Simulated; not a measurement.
# CsO: band edges against volume, part 3 of 4

Wanted: the band edges of CsO over a range of volumes.

DFT LDA, scalar-relativistic, plane waves, PAW.

So far, gap (eV): step 5 (curvature at the band edges, V/V0 1.06) 1.39; step 8 (V/V0 1.03) 1.44.

## 9. Another volume, V/V0 0.97

The next volume of the series.

The cell differs from the one that the last finished run ended in (a 5.455 → 5.343 Å, b 5.455 → 5.343 Å, c 5.455 → 5.343 Å, α 133.1 → 132.8°, β 106.3 → 106.9°, γ 92.0 → 91.7°).

Input file input.yaml:

```yaml
crystal:
  lattice:
    - [-2.1391702247, 3.1825230321, 3.7205327577]
    - [2.1391702247, -3.1825230321, 3.7205327577]
    - [2.1391702247, 3.1825230321, -3.7205327577]
  atoms:
    - { symbol: Cs, position: [0.7408617695, 0.7408617695, 0.0] }
    - { symbol: Cs, position: [0.2591382305, 0.2591382305, 0.0] }
    - { symbol: O, position: [0.6140747866, 0.0, 0.6140747866] }
    - { symbol: O, position: [0.3859252134, 0.0, 0.3859252134] }
kpoints:
  mp_grid: { grid: [8, 8, 8] }
hamiltonian:
  xc: lda
scf:
  occupations: { method: gaussian, width: 0.02 }
output:
  forces: true
  stress: true
  eigenvalues: true
relax:
  adjacent_minimum: "off"
  f_tol: 0.001
  max_steps: 60
  cell: { stress_tol: 0.02, fix: [volume] }
```

Launch:

```bash
dft run input.yaml --threads 4 --pin off --max-ram 8192MiB --backend cpu --events-out ev --progress --plain --runs-dir out
```

Numbers of over 12 decimals in the logs are rounded to 6 here.

The log of the run:

```text
[...]
Crystal: 4 atoms, lattice volume = 101.317 Å³
Basis set: ecut = 420 eV, 1985 PW (Γ)
Bands: 19, of which v1, the nominal top of the filled ones, is band 15 counted from 1 (14 counted from 0)
Symmetry: 8 space group operations
[...]
k-points: 95 of 512
[...]
--- Relaxed structure (6 steps of the walk, 5 accepted, 2 SCFs on fresh bases) ---
[...]
cell:  # Å, volume = 101.3169 Å³
    - [-2.145402, 3.179743, 3.712969]
    - [2.145402, -3.179743, 3.712969]
    - [2.145402, 3.179743, -3.712969]
  atoms:
    - { symbol: Cs, position: [0.743633, 0.743633, 0] }
    - { symbol: Cs, position: [0.256367, 0.256367, 0.0] }
    - { symbol: O, position: [0.615222, 0.0, 0.615222] }
    - { symbol: O, position: [0.384778, 0.0, 0.384778] }
[key lines of the parts left out:]
SCF converged after 5 iterations
Free energy (F): -12119.732875 eV
Fermi energy:    7.602140 eV
P = ⅓ Tr σ = -1.7981 GPa (-17.981 kbar)
```

It took 21 s on 4 threads of Arm Neoverse V2, shared host; peak memory 0.5 GiB; 81 s of CPU time.

Step by step:

```
step  energy less that of the first step (eV)  largest force component (eV/Å)  pressure (GPa)  volume (Å³)
   1                                   0.0000                          0.3029           -1.40       101.32
   2                                   0.0057                          0.1963           -2.00       101.32
   3                                  -0.0039                          0.0703           -1.74       101.32
   4                                  -0.0040                          0.0043           -1.78       101.32
   5                                  -0.0040                          0.0003           -1.79       101.32
  6*                                  -0.0039                          0.0006           -1.79       101.32
   7                                  -0.0037                          0.0009           -1.80       101.32
  8*                                  -0.0040                          0.0009           -1.80       101.32
```

Relaxation steps marked * repeat the geometry before them on a plane-wave basis chosen anew for their cell, so energy and pressure can jump there. Relaxation step 2 was tried and not accepted.

The run keeps the 8 symmetry operations that it works with, so distortions that break them were not tested.

```csv
"conventional cell, symmetrised",before,after,change
a (Å),4.278,4.291,+0.3 %
b (Å),6.365,6.359,-0.1 %
c (Å),7.441,7.426,-0.2 %
volume (Å³/atom),25.33,25.33,+0.0 %
```

The atoms that moved most (Å, as changes of fractional coordinates times the final cell):

```
atom     dx      dy      dz  length
 Cs2  0.000   0.000  -0.021   0.021
 Cs1  0.000   0.000   0.021   0.021
  O3  0.000   0.007   0.000   0.007
  O4  0.000  -0.007   0.000   0.007
```

The relaxed structure:

```xyz
4
Lattice="-2.1454 3.1797 3.7130 2.1454 -3.1797 3.7130 2.1454 3.1797 -3.7130" Properties=species:S:1:pos:R:3 pbc="T T T"
Cs    0.0000    0.0000    5.5222
Cs    0.0000    0.0000    1.9038
O     0.0000    3.9125    0.0000
O     0.0000    2.4470    0.0000
```

The relaxation ends with a largest force component of 9.3e-4 eV/Å.

## 10. Bands over the whole zone, V/V0 0.97

Input file input.yaml:

```yaml
crystal:
  lattice:
    - [-2.1454018712, 3.1797429622, 3.7129693411]
    - [2.1454018712, -3.1797429622, 3.7129693411]
    - [2.1454018712, 3.1797429622, -3.7129693411]
  atoms:
    - { symbol: Cs, position: [0.7436328837, 0.7436328837, 0.0] }
    - { symbol: Cs, position: [0.2563671163, 0.2563671163, 0.0] }
    - { symbol: O, position: [0.6152224773, 0.0, 0.6152224773] }
    - { symbol: O, position: [0.3847775227, 0.0, 0.3847775227] }
kpoints:
  mp_grid: { grid: [8, 8, 8] }
  band_path:
    path:
      - [[0.0, 0.0, 0.0], [0.5, 0.5, -0.5], [0.33346696, 0.66653304, -0.33346696]]
      - [[-0.33346696, 0.33346696, 0.33346696], [0.0, 0.0, 0.0], [0.43335017, -0.43335017, 0.43335017]]
      - [[0.56664983, 0.43335017, -0.43335017], [0.5, 0.5, -0.5]]
      - [[0.0, 0.0, 0.0], [0.0, 0.5, 0.0], [0.25, 0.25, 0.25], [0.5, 0.0, 0.0], [0.0, 0.0, 0.0], [0.0, 0.0, 0.5], [0.25, 0.25, 0.25]]
    npoints: 8
hamiltonian:
  xc: lda
scf:
  occupations: { method: gaussian, width: 0.01 }
  n_extra_bands: 10
output:
  eigenvalues: true
  boltztrap: { nscf_kmesh: [12, 12, 12] }
checkpoint:
  read: start.run
  write: ck
  compress: false
  write_wavefunctions: false
  write_every: 100000
```

The log of the run:

```text
[...]
Crystal: 4 atoms, lattice volume = 101.317 Å³
Basis set: ecut = 420 eV, 1993 PW (Γ)
Bands: 25, of which v1, the nominal top of the filled ones, is band 15 counted from 1 (14 counted from 0)
Symmetry: 8 space group operations
[...]
k-points: 95 of 512
[...]
--- Band table (eV; the first three rows and the last of 95) ---
  k-point 0: bands = [... 11 lower, 2.6344, 2.6641, 5.9977, 6.8204, 8.4541, 8.9161, 9.5198, 10.8934, ... 6 higher]
  k-point 1: bands = [... 11 lower, 2.6535, 2.7836, 6.0097, 6.7296, 8.6216, 9.3444, 9.7707, 11.1113, ... 6 higher]
  k-point 2: bands = [... 11 lower, 2.7492, 2.9988, 6.0319, 6.4673, 8.9992, 9.9053, 10.4864, 11.0157, ... 6 higher]
  k-point 94: bands = [... 11 lower, 2.4534, 2.9783, 6.1359, 6.2951, 8.6288, 10.3840, 10.5598, 10.6797, ... 6 higher]
[key lines of the parts left out:]
SCF converged after 3 iterations
Free energy (F): -12119.732875 eV
Fermi energy:    7.602208 eV
```

Run time: 8.8 s. Hardware: 4 threads; peak memory 0.56 GiB; 34 s of CPU time.

## 11. Effective masses, V/V0 0.97

input.yaml, the sections that differ from step 10:

```yaml
kpoints:
  mp_grid: { grid: [8, 8, 8] }
output:
  eigenvalues: true
  eigenstates:
    kpoints:
      - [0.094940561, -0.094940561, 0.094940561]
      - [0.092208951, -0.092208951, 0.097672172]
      - [0.098989136, -0.098989136, 0.098989136]
      - [0.099668061, -0.090213062, 0.090213062]
      - [0.095871796, -0.095871796, 0.099734876]
      - [0.090146247, -0.090146247, 0.094009327]
      - [0.096351868, -0.089666174, 0.093529255]
      - [0.089666174, -0.096351868, 0.100214949]
      [... 257 more points cut here ...]
# crystal, hamiltonian, scf, checkpoint: as in step 10
```

The log of the run:

```text
[...]
Crystal: 4 atoms, lattice volume = 101.317 Å³
Basis set: ecut = 420 eV, 1993 PW (Γ)
Bands: 25, of which v1, the nominal top of the filled ones, is band 15 counted from 1 (14 counted from 0)
Symmetry: 8 space group operations
[...]
k-points: 95 of 512
[...]
--- Band table (eV; the first three rows and the last of 95) ---
  k-point 0: bands = [... 11 lower, 2.6344, 2.6641, 5.9977, 6.8204, 8.4541, 8.9161, 9.5198, 10.8934, ... 6 higher]
  k-point 1: bands = [... 11 lower, 2.6535, 2.7836, 6.0097, 6.7296, 8.6216, 9.3444, 9.7707, 11.1113, ... 6 higher]
  k-point 2: bands = [... 11 lower, 2.7492, 2.9988, 6.0319, 6.4673, 8.9992, 9.9053, 10.4864, 11.0157, ... 6 higher]
  k-point 94: bands = [... 11 lower, 2.4534, 2.9783, 6.1359, 6.2951, 8.6288, 10.3840, 10.5598, 10.6797, ... 6 higher]
[key lines of the parts left out:]
SCF converged after 3 iterations
Free energy (F): -12119.732875 eV
Fermi energy:    7.602208 eV
```

Run time: 7.9 s. Hardware: 4 threads; peak memory 0.56 GiB.

Principal masses from central differences at 0.008 and 0.03 1/Å; none where several bands meet, where no mass tensor could be fitted or where the gap at the point is too small for a parabola. Band extrema:

```
      band           point      k1       k2       k3  valleys in the zone  degeneracy  E - E_VBM (eV)  direct gap there (eV)  m1 (m_e)  m2 (m_e)  m3 (m_e)  DOS mass of one valley (m_e)  conductivity mass (m_e)  non-parabolicity (1/eV)
conduction      Γ-Y_0 0.22  0.0949  -0.0949   0.0949                    2           1           1.547                  1.636     0.466     0.525      0.82                         0.586                    0.569                        -
conduction               X    -0.5     -0.5     -0.5                    1           1           1.808                  2.334     0.496      0.77      1.56                          0.84                    0.758                        -
conduction  Γ-SIGMA_0 0.81  0.2711  -0.2711  -0.2711                    2           1           2.361                  2.969      1.21      1.47      5.72                          2.17                     1.79                        -
   valence               Γ       0        0        0                    1           1               0                  1.634      1.25      1.42      2.49                          1.64                     1.57                        -
   valence               X    -0.5     -0.5     -0.5                    1           1         -0.5253                  2.334      3.42      4.07      16.6                          6.13                     5.01                        -
```

At V/V0 = 0.97 the gap is 1.55 eV, from Γ to Γ–Y0 at 0.22, against 1.44 eV (Γ to Γ–Y0 at 0.21) at 1.03.

## 12. Another volume, V/V0 0.94

The next volume of the series.

The cell differs from the one that the last finished run ended in (a 5.339 → 5.287 Å, b 5.339 → 5.287 Å, c 5.339 → 5.287 Å).

Input file input.yaml:

```yaml
crystal:
  lattice:
    - [-2.1168855809, 3.1493693395, 3.6817743896]
    - [2.1168855809, -3.1493693395, 3.6817743896]
    - [2.1168855809, 3.1493693395, -3.6817743896]
  atoms:
    - { symbol: Cs, position: [0.7408617695, 0.7408617695, 0.0] }
    - { symbol: Cs, position: [0.2591382305, 0.2591382305, 0.0] }
    - { symbol: O, position: [0.6140747866, 0.0, 0.6140747866] }
    - { symbol: O, position: [0.3859252134, 0.0, 0.3859252134] }
kpoints:
  mp_grid: { grid: [8, 8, 8] }
hamiltonian:
  xc: lda
scf:
  occupations: { method: gaussian, width: 0.02 }
output:
  forces: true
  stress: true
  eigenvalues: true
relax:
  adjacent_minimum: "off"
  f_tol: 0.001
  max_steps: 60
  cell: { stress_tol: 0.02, fix: [volume] }
```

The log of the run:

```text
[...]
Crystal: 4 atoms, lattice volume = 98.183 Å³
Basis set: ecut = 420 eV, 1913 PW (Γ)
Bands: 19, of which v1, the nominal top of the filled ones, is band 15 counted from 1 (14 counted from 0)
Symmetry: 8 space group operations
[...]
k-points: 95 of 512
[...]
--- Relaxed structure (6 steps of the walk, 5 accepted, 2 SCFs on fresh bases) ---
[...]
cell:  # Å, volume = 98.1834 Å³
    - [-2.122730, 3.142407, 3.679774]
    - [2.122730, -3.142407, 3.679774]
    - [2.122730, 3.142407, -3.679774]
  atoms:
    - { symbol: Cs, position: [0.745878, 0.745878, 0] }
    - { symbol: Cs, position: [0.254122, 0.254122, 0] }
    - { symbol: O, position: [0.616436, 0.0, 0.616436] }
    - { symbol: O, position: [0.383564, 0.0, 0.383564] }
[key lines of the parts left out:]
SCF converged after 5 iterations
Free energy (F): -12119.760903 eV
Fermi energy:    7.934972 eV
P = ⅓ Tr σ = -1.0407 GPa (-10.407 kbar)
```

It took 20 s on 4 threads; peak memory 0.49 GiB; 76 s of CPU time.

Step by step:

```csv
step,energy less that of the first step (eV),largest force component (eV/Å),pressure (GPa),volume (Å³)
1,0.0000,0.6385,-0.22,98.18
2,0.0403,0.5204,-1.39,98.18
3,-0.0150,0.1667,-0.94,98.18
4,-0.0158,0.0151,-1.03,98.18
5,-0.0158,0.0005,-1.04,98.18
6*,-0.0157,0.0005,-1.04,98.18
7,-0.0156,0.0002,-1.04,98.18
8*,-0.0159,0.0001,-1.04,98.18
```

Relaxation steps marked * repeat the geometry before them on a plane-wave basis chosen anew for their cell, so energy and pressure can jump there. Relaxation step 2 was tried and not accepted.

The run keeps the 8 symmetry operations that it works with, so distortions that break them were not tested.

```
conventional cell, symmetrised  before  after  change
                         a (Å)   4.234  4.245  +0.3 %
                         b (Å)   6.299  6.285  -0.2 %
                         c (Å)   7.364  7.360  -0.1 %
              volume (Å³/atom)   24.55  24.55  -0.0 %
```

The atoms that moved most (Å, as changes of fractional coordinates times the final cell):

| atom | dx | dy | dz | length |
| --- | --- | --- | --- | --- |
| Cs1 | 0.000 | 0.000 | 0.037 | 0.037 |
| Cs2 | 0.000 | 0.000 | -0.037 | 0.037 |
| O3 | 0.000 | 0.015 | 0.000 | 0.015 |
| O4 | 0.000 | -0.015 | 0.000 | 0.015 |

Final coordinates:

```xyz
4
Lattice="-2.1227 3.1424 3.6798 2.1227 -3.1424 3.6798 2.1227 3.1424 -3.6798" Properties=species:S:1:pos:R:3 pbc="T T T"
Cs    0.0000    0.0000    5.4893
Cs    0.0000    0.0000    1.8702
O     0.0000    3.8742    0.0000
O     0.0000    2.4106    0.0000
```

The relaxation ends with a largest force component of 1.2e-4 eV/Å.

## 13. Band mesh and path, V/V0 0.94

Input file input.yaml:

```yaml
crystal:
  lattice:
    - [-2.1227296673, 3.1424065453, 3.6797735379]
    - [2.1227296673, -3.1424065453, 3.6797735379]
    - [2.1227296673, 3.1424065453, -3.6797735379]
  atoms:
    - { symbol: Cs, position: [0.7458775561, 0.7458775561, 0.0] }
    - { symbol: Cs, position: [0.2541224439, 0.2541224439, 0.0] }
    - { symbol: O, position: [0.6164363054, 0.0, 0.6164363054] }
    - { symbol: O, position: [0.3835636946, 0.0, 0.3835636946] }
kpoints:
  mp_grid: { grid: [8, 8, 8] }
  band_path:
    path:
      - [[0.0, 0.0, 0.0], [0.5, 0.5, -0.5], [0.33319308, 0.66680692, -0.33319308]]
      - [[-0.33319308, 0.33319308, 0.33319308], [0.0, 0.0, 0.0], [0.43231507, -0.43231507, 0.43231507]]
      - [[0.56768493, 0.43231507, -0.43231507], [0.5, 0.5, -0.5]]
      - [[0.0, 0.0, 0.0], [0.0, 0.5, 0.0], [0.25, 0.25, 0.25], [0.5, 0.0, 0.0], [0.0, 0.0, 0.0], [0.0, 0.0, 0.5], [0.25, 0.25, 0.25]]
    npoints: 8
hamiltonian:
  xc: lda
scf:
  occupations: { method: gaussian, width: 0.01 }
  n_extra_bands: 10
output:
  eigenvalues: true
  boltztrap: { nscf_kmesh: [12, 12, 12] }
checkpoint:
  read: start.run
  write: ck
  compress: false
  write_wavefunctions: false
  write_every: 100000
```

The log of the run:

```text
[...]
Crystal: 4 atoms, lattice volume = 98.183 Å³
Basis set: ecut = 420 eV, 1913 PW (Γ)
Bands: 25, of which v1, the nominal top of the filled ones, is band 15 counted from 1 (14 counted from 0)
Symmetry: 8 space group operations
[...]
k-points: 95 of 512
[...]
--- Band table (eV; the first three rows and the last of 95) ---
  k-point 0: bands = [... 11 lower, 2.8795, 2.9420, 6.2432, 7.1224, 8.8392, 9.2213, 9.8230, 11.2206, ... 6 higher]
  k-point 1: bands = [... 11 lower, 2.9013, 3.0686, 6.2555, 7.0257, 8.9966, 9.6885, 10.0847, 11.4493, ... 6 higher]
  k-point 2: bands = [... 11 lower, 3.0056, 3.2898, 6.2811, 6.7470, 9.3880, 10.2393, 10.8423, 11.3715, ... 6 higher]
  k-point 94: bands = [... 11 lower, 2.7138, 3.2591, 6.3697, 6.5533, 8.9165, 10.7916, 10.9563, 10.9738, ... 6 higher]
[key lines of the parts left out:]
SCF converged after 3 iterations
Free energy (F): -12119.760903 eV
Fermi energy:    7.935042 eV
```

Run time: 8.3 s. Hardware: 4 threads; peak memory 0.56 GiB.

## 14. Effective masses, V/V0 0.94

input.yaml, the sections that differ from step 13:

```yaml
kpoints:
  mp_grid: { grid: [8, 8, 8] }
output:
  eigenvalues: true
  eigenstates:
    kpoints:
      - [0.095034493, -0.095034493, 0.095034493]
      - [0.09233175, -0.09233175, 0.097737237]
      - [0.09903553, -0.09903553, 0.09903553]
      - [0.099719727, -0.09034926, 0.09034926]
      - [0.095952525, -0.095952525, 0.099774781]
      - [0.090294205, -0.090294205, 0.094116462]
      - [0.096436325, -0.089810405, 0.093632661]
      - [0.089810405, -0.096436325, 0.100258582]
      [... 257 more points cut here ...]
# crystal, hamiltonian, scf, checkpoint: as in step 13
```

The log of the run:

```text
[...]
Crystal: 4 atoms, lattice volume = 98.183 Å³
Basis set: ecut = 420 eV, 1913 PW (Γ)
Bands: 25, of which v1, the nominal top of the filled ones, is band 15 counted from 1 (14 counted from 0)
Symmetry: 8 space group operations
[...]
k-points: 95 of 512
[...]
--- Band table (eV; the first three rows and the last of 95) ---
  k-point 0: bands = [... 11 lower, 2.8795, 2.9420, 6.2432, 7.1224, 8.8392, 9.2213, 9.8230, 11.2206, ... 6 higher]
  k-point 1: bands = [... 11 lower, 2.9013, 3.0686, 6.2555, 7.0257, 8.9966, 9.6885, 10.0847, 11.4493, ... 6 higher]
  k-point 2: bands = [... 11 lower, 3.0056, 3.2898, 6.2811, 6.7470, 9.3880, 10.2393, 10.8423, 11.3715, ... 6 higher]
  k-point 94: bands = [... 11 lower, 2.7138, 3.2591, 6.3697, 6.5533, 8.9165, 10.7916, 10.9563, 10.9738, ... 6 higher]
[key lines of the parts left out:]
SCF converged after 3 iterations
Free energy (F): -12119.760903 eV
Fermi energy:    7.935042 eV
```

It took 7.3 s on 4 threads; peak memory 0.55 GiB; 28 s of CPU time.

At V/V0 = 0.94 the gap is 1.61 eV, from Γ to Γ–Y0 at 0.22, against 1.55 eV (Γ to Γ–Y0 at 0.22) at 0.97.

## 15. Another volume, V/V0 0.9

The next volume of the series.

The cell differs from the one that the last finished run ended in (a 5.284 → 5.211 Å, b 5.284 → 5.211 Å, c 5.284 → 5.211 Å).

Input file input.yaml:

```yaml
crystal:
  lattice:
    - [-2.0864225601, 3.1040483715, 3.628791852]
    - [2.0864225601, -3.1040483715, 3.628791852]
    - [2.0864225601, 3.1040483715, -3.628791852]
  atoms:
    - { symbol: Cs, position: [0.7408617695, 0.7408617695, 0.0] }
    - { symbol: Cs, position: [0.2591382305, 0.2591382305, 0.0] }
    - { symbol: O, position: [0.6140747866, 0.0, 0.6140747866] }
    - { symbol: O, position: [0.3859252134, 0.0, 0.3859252134] }
kpoints:
  mp_grid: { grid: [8, 8, 8] }
hamiltonian:
  xc: lda
scf:
  occupations: { method: gaussian, width: 0.02 }
output:
  forces: true
  stress: true
  eigenvalues: true
relax:
  adjacent_minimum: "off"
  f_tol: 0.001
  max_steps: 60
  cell: { stress_tol: 0.02, fix: [volume] }
```

The log of the run:

```text
[...]
Crystal: 4 atoms, lattice volume = 94.005 Å³
Basis set: ecut = 420 eV, 1833 PW (Γ)
Bands: 19, of which v1, the nominal top of the filled ones, is band 15 counted from 1 (14 counted from 0)
Symmetry: 8 space group operations
[...]
k-points: 95 of 512
[...]
cell:  # Å, volume = 94.0054 Å³
    - [-2.084393, 3.095809, 3.641991]
    - [2.084393, -3.095809, 3.641991]
    - [2.084393, 3.095809, -3.641991]
  atoms:
    - { symbol: Cs, position: [0.748754, 0.748754, 6.994214883351477e-19] }
    - { symbol: Cs, position: [0.251246, 0.251246, -3.5648226547262457e-19] }
    - { symbol: O, position: [0.617946, 2.1190802297999652e-19, 0.617946] }
    - { symbol: O, position: [0.382054, -1.666627548950132e-19, 0.382054] }
[key lines of the parts left out:]
SCF converged after 5 iterations
Free energy (F): -12119.771722 eV
Fermi energy:    8.414812 eV
P = ⅓ Tr σ = 0.2749 GPa (2.749 kbar)
```

The job ended after 24 s (4 threads; peak memory 0.48 GiB; 91 s of CPU time).

The relaxation ends with a largest force component of 8.1e-4 eV/Å.

(Continued in part 4 of 4.)

[Launcher and loader lines and one remark on files are left out of these logs.]

[Logs are printed without paths, hosts, clocks, repeated set-up lines and the standing remarks that a program may print on its own settings, such as how far it seeks lower states.]

[Hosts, paths, dates, database ids (printed as entryN), source tags and the programs' standing remarks are cut or masked in the printed files.]
